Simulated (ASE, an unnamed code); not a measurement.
**Relaxing Rb2S3 (Cmc2_1) (80 atoms)**

Aim: bring Rb2S3 (Cmc2_1) (80 atoms) to a nearby minimum of the energy and see what moves.

Main program and level: unnamed code; Kohn-Sham DFT, LDA, PAW (set soft_2), plane waves.

### Step 1. The starting structure

The cell holds 80 atoms: 32 Rb and 48 S. Cell: a = 15.026 Å, b = 10.375 Å, c = 15.538 Å, α = 90.0°, β = 90.0°, γ = 90.0°. It derives from Rb2S3 (Cmc2_1), repeated 2×1×2. Rb2S3, space group Cmc2_1, structure from the Crystallography Open Database, 2 x 1 x 2 conventional cells; every coordinate displaced by a Gaussian of 0.06 Å.

Before any run, some limits are plain. Only the Γ point is sampled, in a cell whose shortest periodic width is 10 Å.

### Step 2. Single point at the start

A single point comes first, to see the forces before anything moves.

input.yaml reads:

```yaml
crystal:
  lattice:
    - [15.026, 0.0, 0.0]
    - [0.0, 10.375, 0.0]
    - [0.0, 0.0, 15.538]
  atoms:
    - { symbol: Rb, position: [0.25429, 0.93322, 0.15885] }
    - { symbol: Rb, position: [0.25101, 0.08149, 0.41085] }
    - { symbol: Rb, position: [0.99991, 0.42817, 0.15971] }
    - { symbol: Rb, position: [0.00043, 0.56898, 0.40661] }
    - { symbol: Rb, position: [0.25594, 0.40506, 0.02055] }
    - { symbol: Rb, position: [0.24666, 0.61709, 0.27108] }
    - { symbol: Rb, position: [0.99718, 0.90139, 0.02487] }
    - { symbol: Rb, position: [0.99506, 0.09269, 0.26832] }
    - { symbol: S, position: [0.11243, 0.15492, 0.07521] }
    - { symbol: S, position: [0.38665, 0.8513, 0.32978] }
    - { symbol: S, position: [0.1058, 0.83486, 0.31899] }
    - { symbol: S, position: [0.38886, 0.15292, 0.06861] }
    - { symbol: S, position: [0.35856, 0.65262, 0.07784] }
    - { symbol: S, position: [0.14601, 0.33784, 0.33096] }
    - { symbol: S, position: [0.36781, 0.35473, 0.32414] }
    - { symbol: S, position: [0.13509, 0.65975, 0.07037] }
    - { symbol: S, position: [0.25555, 0.7136, 0.99825] }
    - { symbol: S, position: [0.25479, 0.2986, 0.24655] }
    - { symbol: S, position: [0.00703, 0.19756, 0.99839] }
    - { symbol: S, position: [0.01097, 0.79251, 0.245] }
    - { symbol: Rb, position: [0.25241, 0.93208, 0.65568] }
    - { symbol: Rb, position: [0.25135, 0.06946, 0.91427] }
    - { symbol: Rb, position: [0.99742, 0.41717, 0.66248] }
    - { symbol: Rb, position: [0.99216, 0.5661, 0.91384] }
    - { symbol: Rb, position: [0.25273, 0.39113, 0.5224] }
    - { symbol: Rb, position: [0.24837, 0.59729, 0.77573] }
    - { symbol: Rb, position: [0.00108, 0.89261, 0.52568] }
    - { symbol: Rb, position: [0.00866, 0.10343, 0.77738] }
    - { symbol: S, position: [0.11391, 0.15543, 0.57329] }
    - { symbol: S, position: [0.38901, 0.85132, 0.8211] }
    - { symbol: S, position: [0.11236, 0.83535, 0.82907] }
    - { symbol: S, position: [0.38187, 0.17423, 0.57118] }
    - { symbol: S, position: [0.35974, 0.6635, 0.57562] }
    - { symbol: S, position: [0.14202, 0.34222, 0.82307] }
    - { symbol: S, position: [0.3619, 0.34124, 0.82178] }
    - { symbol: S, position: [0.12947, 0.66909, 0.57939] }
    - { symbol: S, position: [0.2455, 0.70791, 0.49963] }
    - { symbol: S, position: [0.25228, 0.29881, 0.74783] }
    - { symbol: S, position: [0.99833, 0.20417, 0.50126] }
    - { symbol: S, position: [0.00374, 0.79656, 0.73709] }
    - { symbol: Rb, position: [0.74987, 0.93507, 0.15881] }
    - { symbol: Rb, position: [0.75283, 0.06419, 0.41097] }
    - { symbol: Rb, position: [0.50001, 0.43077, 0.15495] }
    - { symbol: Rb, position: [0.49797, 0.57049, 0.40648] }
    - { symbol: Rb, position: [0.75049, 0.39151, 0.02224] }
    - { symbol: Rb, position: [0.75847, 0.61005, 0.26622] }
    - { symbol: Rb, position: [0.50033, 0.89063, 0.02442] }
    - { symbol: Rb, position: [0.49793, 0.10735, 0.26712] }
    - { symbol: S, position: [0.6066, 0.16875, 0.07256] }
    - { symbol: S, position: [0.89081, 0.83244, 0.32674] }
    - { symbol: S, position: [0.6123, 0.84921, 0.32379] }
    - { symbol: S, position: [0.88766, 0.16406, 0.07727] }
    - { symbol: S, position: [0.85957, 0.66807, 0.06998] }
    - { symbol: S, position: [0.63518, 0.33076, 0.32714] }
    - { symbol: S, position: [0.8623, 0.34274, 0.33167] }
    - { symbol: S, position: [0.6385, 0.65592, 0.08432] }
    - { symbol: S, position: [0.74568, 0.70352, 0.0042] }
    - { symbol: S, position: [0.75143, 0.2933, 0.2508] }
    - { symbol: S, position: [0.49656, 0.21242, 0.99436] }
    - { symbol: S, position: [0.49595, 0.80121, 0.25598] }
    - { symbol: Rb, position: [0.74865, 0.93337, 0.66053] }
    - { symbol: Rb, position: [0.74881, 0.07746, 0.90975] }
    - { symbol: Rb, position: [0.50334, 0.43866, 0.65212] }
    - { symbol: Rb, position: [0.50203, 0.56427, 0.89936] }
    - { symbol: Rb, position: [0.75468, 0.3901, 0.52004] }
    - { symbol: Rb, position: [0.74753, 0.60747, 0.77567] }
    - { symbol: Rb, position: [0.50364, 0.88799, 0.5197] }
    - { symbol: Rb, position: [0.49925, 0.09477, 0.76755] }
    - { symbol: S, position: [0.61342, 0.15584, 0.57047] }
    - { symbol: S, position: [0.89117, 0.83849, 0.82115] }
    - { symbol: S, position: [0.61512, 0.8345, 0.82696] }
    - { symbol: S, position: [0.89068, 0.1645, 0.5782] }
    - { symbol: S, position: [0.8625, 0.66071, 0.57351] }
    - { symbol: S, position: [0.63627, 0.33658, 0.82539] }
    - { symbol: S, position: [0.85915, 0.33758, 0.82576] }
    - { symbol: S, position: [0.63709, 0.66212, 0.57927] }
    - { symbol: S, position: [0.74727, 0.70605, 0.50851] }
    - { symbol: S, position: [0.75725, 0.29718, 0.74788] }
    - { symbol: S, position: [0.49516, 0.21321, 0.49735] }
    - { symbol: S, position: [0.50507, 0.79353, 0.75301] }
kpoints:
  mp_grid: { grid: [1, 1, 1] }
hamiltonian:
  xc: lda
scf:
  occupations: { method: fermi_dirac, width: 0.025 }
output:
  forces: true
  stress: true
  populations: intrinsic
  dos:
    method: { smearing: { sigma: 0.15 } }
    de: 0.1
    projected: { site_lists: { Rb: [Rb], S: [S] } }
  eigenvalues: true
```

Started as:

```bash
dft run input.yaml --threads 4 --pin off --max-ram 8192MiB --backend cpu --events-out ev --progress --plain --runs-dir out
```

Numbers of over 12 decimals in the logs are rounded to 6 here.

Log:

```text
Engine: dft, aarch64-unknown-linux-gnu
Pseudopotentials: kind: paw
Pseudopotential: Rb, paw, valence charge 9, recommended cutoff 420 eV (normal), Rb.paw
Pseudopotential: S, paw, valence charge 6, recommended cutoff 420 eV (normal), S.paw
[... 3 lines on functional and potentials left out ...]
Crystal: 80 atoms, lattice volume = 2422.293 Å³
Basis set: ecut = 420 eV, 47323 PW (Γ)
Bands: 368, of which v1, the nominal top of the filled ones, is band 288 counted from 1 (287 counted from 0)
Symmetry: 1 space group operations
Space group: P1 (ITA 1), of the structure as read, at distance tolerance 1.3e-4 Å
k-points: 1
[... 7 lines on functional and potentials left out ...]
Initial density: superposition of atomic densities (neutral atoms: chi_scale 0, normalization atom), corrected by the library's trained network
Initial wavefunctions: pseudopotential atomic-orbital guess
Functional: x = slater, c = lda
SCF iter   1: F=—  HF=-143266.109040 eV  |F-HF|=—  |Δ(HF+E_count)|=         —  Δρ=5.24e-3  dr2=6.70e-1  ethr=1.77e-3  ⟨swp⟩=7.0  Hψ=1701  notcnv=0  defer=33
preconditioner: auto → Resta (q_TF=auto, 2.147 Å⁻¹)  ε∞=3.4  [insulator: Δε(μ)=0.999 eV  Ē_g=11.011 eV  σ=0.025 eV  W_gap=1.00  n_scr=402 (ndim 8)  ℏωp=17.1 eV  f_vac=0.023  D(μ)=0.00/eV (n_scr^D=0)  ε∞_Penn≈3.4]
SCF iter   2: F=—  HF=-143265.965659 eV  |F-HF|=—  |Δ(HF+E_count)|=   1.43e-1  Δρ=2.70e-3  dr2=1.53e-1  ethr=1.16e-4  ⟨swp⟩=3.0  Hψ=488  notcnv=0  defer=70
SCF iter   3: F=—  HF=-143265.928626 eV  |F-HF|=—  |Δ(HF+E_count)|=   3.70e-2  Δρ=5.28e-4  dr2=1.14e-2  ethr=2.65e-5  ⟨swp⟩=2.0  Hψ=406  notcnv=0  defer=74
SCF iter   4: F=—  HF=-143265.926790 eV  |F-HF|=—  |Δ(HF+E_count)|=   1.84e-3  Δρ=1.50e-4  dr2=9.74e-4  ethr=1.98e-6  ⟨swp⟩=2.0  Hψ=550  notcnv=0  defer=74
SCF iter   5: F=—  HF=-143265.926811 eV  |F-HF|=—  |Δ(HF+E_count)|=   2.17e-5  Δρ=5.88e-5  dr2=1.23e-4  ethr=1.69e-7  ⟨swp⟩=2.0  Hψ=521  notcnv=0  defer=74
SCF iter   6: F=—  HF=-143265.926796 eV  |F-HF|=—  |Δ(HF+E_count)|=   1.51e-5  Δρ=2.11e-5  dr2=2.45e-5  ethr=2.14e-8  ⟨swp⟩=2.0  Hψ=550  notcnv=0  defer=74
SCF iter   7: F=—  HF=-143265.929466 eV  |F-HF|=—  |Δ(HF+E_count)|=   2.67e-3  Δρ=6.63e-6  dr2=2.24e-6  ethr=4.25e-9  ⟨swp⟩=2.0  Hψ=480  notcnv=0  defer=74
SCF iter   8: F=—  HF=-143265.929466 eV  |F-HF|=—  |Δ(HF+E_count)|=   1.79e-7  Δρ=1.99e-6  dr2=1.74e-7  ethr=3.89e-10  ⟨swp⟩=2.0  Hψ=422  notcnv=0  defer=74
SCF iter   9: F=-143265.929466 eV  HF=-143265.929466 eV  |F-HF|=2.05e-8  |Δ(HF+E_count)|=   2.49e-8  Δρ=8.78e-7  dr2=3.80e-8  ethr=1.74e-11  ⟨swp⟩=16.0  Hψ=2044  notcnv=0
SCF 1 converged in 9 iterations: F = -143265.929466 eV  dr2 = 3.80e-8
  greatest PAW one-centre occupation: 0.973 electrons in one spin orbital (limit 2), on the Rb atom at site 24 (counted from 0), in its partial waves of l = 0
SCF converged after 9 iterations
Free energy (F): -143265.929466 eV
Harris-Foulkes:  -143265.929466 eV  (|F-HF|=2.05e-8)
Internal energy: -143265.929466 eV  (E = F + TS)
E sigma→0 (E₀):  -143265.929466 eV
Fermi energy:    4.772855 eV
--- Per-component energies (eV) ---
  E_band       = -3036.377793
  E_kinetic    = 11312.200101
  E_local      = -24171.711173  (includes V_loc(G=0)·N_el)
  E_nonlocal   = 7092.411346
  E_hartree    = 6420.439795
  E_xc         = -8746.634084
  E_vxc        = -8571.464134  (∫ρ·V_xc dr)
  E_paw        = -108054.546822  (= ΣΔE_a)
  E_vpaw       = -1538.694852  (= ΣTr[D̂ρ^β])
  E_aug_tail   = 0.000026  (compensation charges beyond the density's cutoff)
  E_ewald      = -27134.122430
  E_core_change = 16.033776  (= ΣΔE_core)
  E_smearing   = -0.000000  (= −TS)
  E_closure    = -0.000000  (closes the sum)
  Σ components = -143265.929466   (vs F -143265.929466, Δ=0.00e0)
--- Forces (eV/Å), atoms counted from 1 ---
  atom   1  Rb    -0.02460748    -0.11033554    -0.06380593
  atom   2  Rb     0.00962992     0.01561713    -0.16553358
  atom   3  Rb     0.04715846    -0.13324477    -0.01143130
  atom   4  Rb     0.00716258     0.11899597     0.03103814
  atom   5  Rb    -0.16781274    -0.32176040    -0.09774322
  atom   6  Rb     0.10449851    -0.25959546    -0.02877885
  atom   7  Rb     0.03953962    -0.29596772    -0.16233414
  atom   8  Rb     0.04077235     0.33932426     0.05245244
  atom   9  S      0.47495299     0.06871530     0.32570151
  atom  10  S     -0.14494221    -0.05086605     0.15421575
  atom  11  S      3.16049651     0.91136352     2.26418249
  atom  12  S     -0.21316059     0.21876542     0.10057238
  atom  13  S      0.16857210     0.40741316    -0.12191341
  atom  14  S      0.18270798    -0.20040211    -0.62812866
[...]
atom  79  S      0.59499074    -0.38484014     0.44876898
  atom  80  S     -0.56569269     0.00340517    -0.09993438
  max |Σ_I F_I| component: 2.28e-4 eV/Å
--- Stress (GPa, compression-positive) ---
       -1.880149       0.153357       0.556014
        0.153357      -1.759786      -0.001618
        0.556014      -0.001618      -2.092294
  P = ⅓ Tr σ = -1.9107 GPa (-19.107 kbar)
--- Band table (eV) ---
  k-point 0: bands = ["-22.6486", "-22.6197", "-22.5394", "-22.5102", [... 352 levels ...], "9.0786", "9.0970", "9.1408", "9.1666", "9.2021", "9.2709", "9.2934", "9.3100", "9.3284", "9.3820", "9.4383", "9.4405"]
--- intrinsic populations: 80 sites ---
  site symbol       q [e]
     0     Rb      8.2417
     1     Rb      8.2502
     2     Rb      8.2493
[...]
79      S      6.0821
  spilling = 0.000000 (of n_electrons = 576.000000)
```

Elapsed: 31 s, on 4 threads of Arm Neoverse V2, shared host; peak memory 2.5 GiB; 1.9 min of CPU time.

The column dr2 measures how far the density is from self-consistency, as an energy; F and HF (Harris–Foulkes) agree once it is small.

Read from the output:

```yaml
free_energy: -143265.9295 eV
free_energy_per_atom: -1790.8241 eV/atom
scf_cycles: 9
pressure: -1.911 GPa
r_m_s_force_component: 0.523 eV/Å
longest_force: 4.102 eV/Å
fermi_energy: 4.773 eV
spacing_of_highest_filled_and_lowest_empty_level: 0.9972 eV
```

The r.m.s. force component of 0.52 eV/Å and the pressure of -1.9 GPa set the starting point.

Neighbours are counted within 2.62 Å (S-S), 3.88 Å (S-Rb).

Length of the force by element and coordination:

| element | coordination | atoms | mean length of the force (eV/Å) | spread | least | most |
| --- | --- | --- | --- | --- | --- | --- |
| Rb | all | 32 | 0.228 | 0.107 | 0.110 | 0.473 |
| Rb | 7 | 17 | 0.180 | 0.0643 | 0.123 | 0.343 |
| Rb | 8 | 15 | 0.282 | 0.120 | 0.110 | 0.473 |
| S | all | 48 | 0.869 | 0.756 | 0.133 | 4.10 |
| S | 4 | 1 | 0.905 | 0 | 0.905 | 0.905 |
| S | 5 | 15 | 1.14 | 0.903 | 0.329 | 4.10 |
| S | 7 | 32 | 0.74 | 0.650 | 0.133 | 3.99 |

### Step 3. Relaxation

The atoms are relaxed in the fixed cell, aiming at the force tolerance of the input.

input.yaml, the sections that differ from step 2:

```yaml
output:
  forces: true
relax:
  f_tol: 0.03
  max_steps: 121
# crystal, kpoints, hamiltonian, scf: as in step 2
```

Log:

```text
[...]
Crystal: 80 atoms, lattice volume = 2422.293 Å³
Basis set: ecut = 420 eV, 47323 PW (Γ)
Bands: 368, of which v1, the nominal top of the filled ones, is band 288 counted from 1 (287 counted from 0)
Symmetry: 1 space group operations
[...]
k-points: 1
[...]
SCF iter   1: F=—  HF=-143266.109040 eV  |F-HF|=—  |Δ(HF+E_count)|=         —  Δρ=5.24e-3  dr2=6.70e-1  ethr=1.77e-3  ⟨swp⟩=7.0  Hψ=1701  notcnv=0  defer=33
[...]
SCF iter   7: F=-143265.929465 eV  HF=-143265.929466 eV  |F-HF|=8.68e-7  |Δ(HF+E_count)|=   4.32e-8  Δρ=6.69e-6  dr2=2.27e-6  ethr=3.91e-9  ⟨swp⟩=3.0  Hψ=948  notcnv=0
SCF 1 converged in 7 iterations: F = -143265.929465 eV  dr2 = 2.27e-6
[...]
relax step   1: F+E_penalty+E_count = -143265.92946494 eV  Δ(F+E_penalty+E_count) = +0.000e0 eV  max|allowed force component| = 3.735e0 eV/Å  Δτ_max = 0.0000 Å  (7 SCF iters, dr2 threshold 2.25e-5 eV, accepted)
[...]
relax step   2: F+E_penalty+E_count = -143267.40398922 eV  Δ(F+E_penalty+E_count) = -1.475e0 eV  max|allowed force component| = 1.390e0 eV/Å  Δτ_max = 0.1220 Å  (6 SCF iters, dr2 threshold 1.00e-4 eV, accepted)
[...]
relax step   3: F+E_penalty+E_count = -143267.90666140 eV  Δ(F+E_penalty+E_count) = -5.027e-1 eV  max|allowed force component| = 2.363e-2 eV/Å  Δτ_max = 0.1375 Å  (6 SCF iters, dr2 threshold 1.00e-4 eV, accepted)
[...]
relax step   4: F+E_penalty+E_count = -143267.90667111 eV  Δ(F+E_penalty+E_count) = -9.711e-6 eV  max|allowed force component| = 2.371e-2 eV/Å  Δτ_max = 0.0000 Å  (5 SCF iters, accepted)
SCF converged after 5 iterations
Free energy (F): -143267.906671 eV
[...]
Internal energy: -143267.906671 eV  (E = F + TS)
E sigma→0 (E₀):  -143267.906671 eV
Fermi energy:    4.809740 eV
[...]
--- Forces (eV/Å), atoms counted from 1 ---
  atom   1  Rb    -0.00940467    -0.00653267    -0.00051224
  atom   2  Rb    -0.00399732    -0.00581798    -0.00723117
  atom   3  Rb     0.00497611    -0.00424855    -0.00088072
  atom   4  Rb     0.00176209    -0.00433780     0.00038658
  atom   5  Rb    -0.00321952    -0.01096919    -0.00179776
  atom   6  Rb    -0.00190383     0.00489508    -0.00386895
  atom   7  Rb     0.00169113    -0.01660176     0.00237713
  atom   8  Rb     0.01298349     0.02061016    -0.00611322
  atom   9  S      0.00581247     0.00327434     0.00405612
  atom  10  S      0.00098025    -0.00125478    -0.00110449
  atom  11  S     -0.00123971    -0.00089652     0.01183936
  atom  12  S      0.00553714     0.00208686     0.01002024
  atom  13  S      0.01394631     0.00809749     0.00092021
  atom  14  S     -0.00156942    -0.00475586     0.00344254
[...]
atom  79  S     -0.00216738    -0.01388838    -0.00402800
  atom  80  S     -0.00092147     0.00714594    -0.02310082
  max |Σ_I F_I| component: 5.24e-4 eV/Å
--- Relaxed structure (4 steps of the walk, 4 accepted, 0 SCFs on fresh bases) ---
  F+E_penalty+E_count = -143267.90667111 eV   max|allowed force component| = 2.371e-2 eV/Å
  atoms:
    - { symbol: Rb, position: [0.250800, 0.922119, 0.155830] }
    - { symbol: Rb, position: [0.250686, 0.081478, 0.405974] }
    - { symbol: Rb, position: [1.000131, 0.422285, 0.156371] }
    - { symbol: Rb, position: [0.00010673, 0.580652, 0.406120] }
[...]
- { symbol: S, position: [0.501246, 0.796202, 0.752544] }
```

Elapsed: 53 s, on 4 threads; peak memory 2.4 GiB; 3.4 min of CPU time.

The steps of the relaxation:

| step | energy less that of the first step (eV) | largest force component (eV/Å) |
| --- | --- | --- |
| 1 | 0.0000 | 3.7354 |
| 2 | -1.4745 | 1.3903 |
| 3 | -1.9772 | 0.0236 |
| 4 | -1.9772 | 0.0237 |

The atoms that moved most (Å):

| atom | dx | dy | dz | length |
| --- | --- | --- | --- | --- |
| S40 | -0.046 | 0.002 | 0.224 | 0.229 |
| Rb24 | 0.121 | 0.147 | -0.124 | 0.227 |
| S20 | -0.169 | 0.037 | 0.103 | 0.202 |
| Rb63 | -0.037 | -0.176 | 0.044 | 0.185 |
| S32 | 0.117 | -0.109 | 0.076 | 0.177 |
| Rb42 | -0.040 | 0.150 | -0.077 | 0.174 |
| Rb64 | -0.021 | 0.144 | 0.088 | 0.170 |
| Rb22 | -0.002 | 0.104 | -0.133 | 0.170 |

The relaxation changed the energy by -24.7 meV/atom, and atoms moved by 0.12 Å r.m.s., 0.23 Å at most.

### Step 4. Structure statistics after relaxation

Bonds before and after, by the cutoffs listed below:

| pair | bonds before | bonds after | mean before (Å) | mean after (Å) | spread before (Å) | spread after (Å) |
| --- | --- | --- | --- | --- | --- | --- |
| S-S | 32 | 32 | 2.109 | 2.087 | 0.075 | 0.000 |
| S-Rb | 231 | 224 | 3.419 | 3.392 | 0.130 | 0.086 |

Density 2.93 g/cm³, 30.28 Å³ an atom.

g(r), total and by pair (bins of 0.1 Å):

| r (Å) | total | S-S | S-Rb | Rb-Rb |
| --- | --- | --- | --- | --- |
| 1.95 | 0.00 | 0.00 | 0.00 | 0.00 |
| 2.05 | 4.48 | 12.40 | 0.00 | 0.00 |
| 2.15 | 0.00 | 0.00 | 0.00 | 0.00 |
| 2.25 | 0.00 | 0.00 | 0.00 | 0.00 |
| 2.35 | 0.00 | 0.00 | 0.00 | 0.00 |
| 2.45 | 0.00 | 0.00 | 0.00 | 0.00 |
| 2.55 | 0.00 | 0.00 | 0.00 | 0.00 |
| 2.65 | 0.00 | 0.00 | 0.00 | 0.00 |
| 2.75 | 0.00 | 0.00 | 0.00 | 0.00 |
| 2.85 | 0.00 | 0.00 | 0.00 | 0.00 |
| 2.95 | 0.00 | 0.00 | 0.00 | 0.00 |
| 3.05 | 0.00 | 0.00 | 0.00 | 0.00 |
| 3.15 | 0.00 | 0.00 | 0.00 | 0.00 |
| 3.25 | 1.83 | 0.00 | 3.80 | 0.00 |
| 3.35 | 5.21 | 2.35 | 9.09 | 0.00 |
| 3.45 | 5.51 | 0.00 | 11.50 | 0.00 |
| 3.55 | 0.05 | 0.00 | 0.10 | 0.00 |
| 3.65 | 0.80 | 2.23 | 0.00 | 0.00 |
| 3.75 | 1.98 | 1.69 | 1.41 | 4.34 |
| 3.85 | 0.00 | 0.00 | 0.00 | 0.00 |
| 3.95 | 0.00 | 0.00 | 0.00 | 0.00 |
| 4.05 | 0.00 | 0.00 | 0.00 | 0.00 |
| 4.15 | 1.11 | 1.55 | 1.15 | 0.00 |
| 4.25 | 3.23 | 0.09 | 5.53 | 3.37 |
| 4.35 | 2.03 | 2.77 | 0.00 | 6.44 |
| 4.45 | 0.49 | 0.00 | 0.00 | 3.06 |
| 4.55 | 0.92 | 0.00 | 0.00 | 5.76 |
| 4.65 | 0.00 | 0.00 | 0.00 | 0.00 |
| 4.75 | 0.00 | 0.00 | 0.00 | 0.00 |
| 4.85 | 0.00 | 0.00 | 0.00 | 0.00 |
| 4.95 | 0.78 | 2.16 | 0.00 | 0.00 |
| 5.05 | 0.23 | 0.00 | 0.49 | 0.00 |
| 5.15 | 1.48 | 2.72 | 1.05 | 0.00 |
| 5.25 | 0.57 | 1.59 | 0.00 | 0.00 |
| 5.35 | 2.26 | 1.59 | 2.82 | 2.09 |
| 5.45 | 0.56 | 1.56 | 0.00 | 0.00 |
| 5.55 | 0.66 | 0.22 | 1.21 | 0.00 |
| 5.65 | 0.93 | 2.47 | 0.08 | 0.00 |
| 5.75 | 1.19 | 3.31 | 0.00 | 0.00 |
| 5.85 | 1.13 | 0.00 | 1.76 | 1.77 |
| 5.95 | 0.54 | 1.50 | 0.00 | 0.00 |
| 6.05 | 0.74 | 0.05 | 1.51 | 0.00 |
| 6.15 | 2.24 | 2.81 | 1.74 | 2.47 |
| 6.25 | 0.61 | 1.38 | 0.00 | 0.68 |

Bonds by pair of elements; cutoffs follow the first minimum of g(r), held within bounds set by covalent radii, and pairs that aren't listed don't count as bonded:

| pair A-B | cutoff (Å) | bonds | mean length (Å) | spread (Å) | shortest (Å) | B about A | A about B |
| --- | --- | --- | --- | --- | --- | --- | --- |
| S-S | 2.48 | 32 | 2.09 | 0 | 2.09 | 1.33 | 1.33 |
| S-Rb | 3.68 | 224 | 3.39 | 0.086 | 3.20 | 4.67 | 7 |

How many atoms have how many bonded neighbours:

| element | mean | 4 | 7 |
| --- | --- | --- | --- |
| Rb | 7 | 0 | 32 |
| S | 6 | 16 | 32 |

Bond angles, per cent of each kind in bins of 5°:

| angle (°) | S-Rb-S | Rb-S-Rb | Rb-S-S | S-S-S |
| --- | --- | --- | --- | --- |
| 55–60 | 4.8 | 0.0 | 0.0 | 0.0 |
| 60–65 | 2.4 | 0.0 | 0.0 | 0.0 |
| 65–70 | 0.0 | 12.9 | 25.0 | 0.0 |
| 70–75 | 4.8 | 6.2 | 10.9 | 0.0 |
| 75–80 | 11.9 | 9.9 | 14.1 | 0.0 |
| 80–85 | 0.0 | 22.6 | 0.0 | 0.0 |
| 85–90 | 0.0 | 0.0 | 0.0 | 0.0 |
| 90–95 | 1.0 | 0.0 | 0.0 | 0.0 |
| 95–100 | 18.0 | 0.0 | 25.0 | 0.0 |
| 100–105 | 9.5 | 6.5 | 12.5 | 0.0 |
| 105–110 | 0.0 | 0.0 | 0.0 | 100.0 |
| 110–115 | 14.3 | 0.0 | 0.0 | 0.0 |
| 115–120 | 0.0 | 2.6 | 0.0 | 0.0 |
| 120–125 | 0.0 | 3.8 | 0.0 | 0.0 |
| 125–130 | 4.8 | 3.2 | 0.0 | 0.0 |
| 130–135 | 0.0 | 6.5 | 0.0 | 0.0 |
| 135–140 | 9.5 | 10.1 | 0.0 | 0.0 |
| 140–145 | 4.8 | 2.8 | 0.0 | 0.0 |
| 145–150 | 4.8 | 6.5 | 12.5 | 0.0 |
| 150–155 | 0.0 | 6.5 | 0.0 | 0.0 |

Bond angles (no mean is given where the spread exceeds 20°):

| angle | count | mean (°) | spread (°) |
| --- | --- | --- | --- |
| S-Rb-S | 672 | - | - |
| Rb-S-Rb | 496 | - | - |
| Rb-S-S | 256 | - | - |
| S-S-S | 16 | 107 | 0.1 |

Bond length by coordination (bonds to H left out):

| element | coordination | atoms | mean bond length (Å) |
| --- | --- | --- | --- |
| S | 4 | 16 | 2.67 |
| S | 7 | 32 | 3.23 |

For some of the pairs, g(r) has its first main peak near 2.08 Å (S-S) and 3.40 Å (S-Rb). Counting bonds as in the table, all Rb atoms have 7 and 67 % of S atoms have 7 bonded neighbours.

[end of part 1 of 2]

[Logs are printed without paths, hosts, clocks, repeated set-up lines and the standing remarks that a program may print on its own settings, such as how far it seeks lower states.]

[Hosts, paths, dates, database ids (printed as entryN), source tags and the programs' standing remarks are cut or masked in the printed files.]
